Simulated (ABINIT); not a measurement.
## SiC (scaled on purpose to 0.96 of the tabulated volume): shift of the fundamental gap against temperature, fitted and tested on a withheld row

System: SiC (scaled on purpose to 0.96 of the tabulated volume), 1 Si and 1 C in the cell, space group F-43m. Cell as run: a = 3.040, b = 3.040, c = 3.040 Å, angles 60.0, 60.0, 60.0°, 2 atoms.

Method: DFT PBE, scalar-relativistic, plane waves, PseudoDojo norm-conserving pseudopotentials (ABINIT 10.8.3). Settings shared by all rows: cutoff 41 Ha, 24×24×24 k-mesh, fixed occupations, 4×4×4 q-mesh, fine mesh 24×24×24, 14 bands, sternheimer 1, zcut 0.01 eV, froehlich correction on. The Fröhlich pole makes the plain sum converge as a + b/N at large N. The last two meshes, N = 16 and 24, extrapolate to a = -172 meV, against -174 meV with the analytic term on the densest mesh; coarser meshes do not yet follow the law. Without the analytic Fröhlich term at the zone centre the densest mesh gives -150 meV against -174 meV with it. The difference is the size of the analytic term on this mesh.

Non-adiabatic Allen-Heine-Cardona theory, fixed cell.

Computed values, one withheld:

```
temperature (K)  shift of the fundamental gap (meV)
              0                                -174
            100                                -177
            200                                -185
            300                                -202
            400                                -224
            500                                -251
            600                                -280
            700                                -312
            800                                   ?
```

Choose a law, fit it, and give the withheld shift of the fundamental gap (temperature = 800 K).

**Law.** In a one-oscillator model the gap shift follows the Bose–Einstein number n = 1/(exp(Θ/T) − 1). A scan over Θ on the fitted rows gives the least misfit at Θ = 700 K, and the rest is a straight line in n. In symbols, ΔE = c0 + c1 n, with shift of the fundamental gap in meV.

**Fit.** Least squares on 8 rows: the means are 0.21391 for n and -225.625 for the value; the sums about the means are Sxx = 0.341022 and Sxy = -78.9758. So c1 = Sxy/Sxx = -231.59 and c0 = -225.625 − c1 × 0.21391 = -176.09.

| temperature (K) | n | computed | fit | computed − fit |
| --- | --- | --- | --- | --- |
| 0 | 0 | -174 | -176.1 | 2.1 |
| 100 | 9.127e-4 | -177 | -176.3 | -0.7 |
| 200 | 0.031138 | -185 | -183.3 | -1.7 |
| 300 | 0.10739 | -202 | -201.0 | -1.0 |
| 400 | 0.21032 | -224 | -224.8 | 0.8 |
| 500 | 0.32731 | -251 | -251.9 | 0.9 |
| 600 | 0.45223 | -280 | -280.8 | 0.8 |
| 700 | 0.58198 | -312 | -310.9 | -1.1 |

An adiabatic single oscillator would have c0 = c1/2 = -116 meV; the fit has c0 = -176 meV. The two need not agree: several modes take part, and in a polar crystal a non-adiabatic part adds to the shift at all temperatures.

**Prediction.** At temperature = 800 K, n = 0.71486, so the law predicts -341.6 meV. The computed value is -344 meV, 2.4 below the prediction (0.7 % of it). The row lies beyond the fitted rows, so this is an extrapolation. The miss is 1.9 times the rms residual of the fit, 1.2.

Wall times in the study that this comes from, which may hold more runs than are used here (ABINIT, PBE, SiC, 2 atoms, cutoff 41 Ha, q-mesh 4×4×4), all on 5 MPI ranks of Intel Xeon at 2.80GHz (Skylake/Cascade Lake), shared host:

| run | k-mesh | dense mesh | wall time |
| --- | --- | --- | --- |
| phonons and first-order potentials by linear response | 8×8×8 | – | 29 min |
| electron-phonon self-energy | 24×24×24 | 24×24×24 | 82 s |

Each time is that of one step. Some steps read the files of earlier runs, which need not all be listed here.

[Launcher and loader lines and one remark on files are left out of these logs.]

[Logs are printed without paths, hosts, clocks, repeated set-up lines and the standing remarks that a program may print on its own settings, such as how far it seeks lower states.]

[Hosts, paths, dates, database ids (printed as entryN), source tags and the programs' standing remarks are cut or masked in the printed files.]
